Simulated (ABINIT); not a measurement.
In2S3 (R-3c), treated twice.

```xyz
10
Lattice="3.2805 1.8940 5.8567 -3.2805 1.8940 5.8567 0.0000 -3.7880 5.8567" Properties=species:S:1:pos:R:3 pbc="T T T"
In    0.0000    0.0000    6.2374
In    0.0000    0.0000    2.5477
In    0.0000    0.0000   11.3327
In    0.0000    0.0000   15.0224
S    -1.2466    1.8940   10.2492
S    -1.0170   -2.0266   10.2492
S     2.2635    0.1326   10.2492
S     1.2466   -1.8940    7.3208
S     1.0170    2.0266    7.3208
S    -2.2635   -0.1326    7.3208
```

The cell and positions come from the Crystallography Open Database and are kept as given unless a step says otherwise.

The first (ABINIT, G0W0 on PBEsol, norm-conserving files, 2×2×2 mesh, 262 bands, screening to 106.1 eV, Godby-Needs plasmon pole) moved the gap on the mesh from 0.62 eV to 1.59 eV.

Q: What gap does the second give (ABINIT, evGW on PBEsol, norm-conserving files, 2×2×2 mesh, 262 bands, screening to 106.1 eV, Godby-Needs plasmon pole, carried to self-consistency)?

1.82 eV, that is +0.23 eV from the first. Updating W too weakens the screening and widens the gap further.

A denser mesh or path gives a starting gap of 0.46 eV: the GW mesh misses a band edge, so its gaps are not the fundamental one.

The 2×2×2 mesh is coarse for this cell, which bears on the long-range parts of exchange and screening.

Measured cost of this study's runs, whether or not they are used above (ABINIT, PBEsol, In2S3, 10 atoms, cutoff 33 Ha), all on 8 MPI ranks of AMD EPYC 9R45 (Zen 5), shared host:

| run | k-mesh | bands | screening cutoff | frequencies | runs | wall time |
| --- | --- | --- | --- | --- | --- | --- |
| SCF | 4×4×4 | – | – | – | 1 | 87 s |
| states at fixed density | 2×2×2 | 288 | – | – | 1 | 2.8 min |
| screening | 2×2×2 | 262 | 3.9 Ha | plasmon pole | 1 | 99 s |
| G0W0 self-energy | 2×2×2 | 262 | 3.9 Ha | plasmon pole | 1 | 16 s |
| screening, one cycle | 2×2×2 | 262 | 3.9 Ha | plasmon pole | 4 | 33 to 81 s each |
| evGW self-energy, one cycle | 2×2×2 | 262 | 3.9 Ha | plasmon pole | 2 | 3.2 to 3.4 min each |

Each time is that of one step. Some steps read the files of earlier runs, which need not all be listed here.

[Paths, hosts, dates, memory and timing lines, banners, echoed tables and standing remarks are left out of the program output.]

[Logs are printed without paths, hosts, clocks, repeated set-up lines and the standing remarks that a program may print on its own settings, such as how far it seeks lower states.]

[Runs of the session that timed out or met a known fault of the program may be left out.]

[Hosts, paths, dates, database ids (printed as entryN), source tags and the programs' standing remarks are cut or masked in the printed files.]

[G0W0 gaps are taken among the corrected bands and points alone; a level outside them can change the order at an edge.]

[Where the unnamed code stands beside ABINIT at settings called matched, ABINIT's density can come from a denser mesh and the files from another edition; pairs whose starting gaps differed by over 0.03 eV were left out, so agreement reads better than it is.]
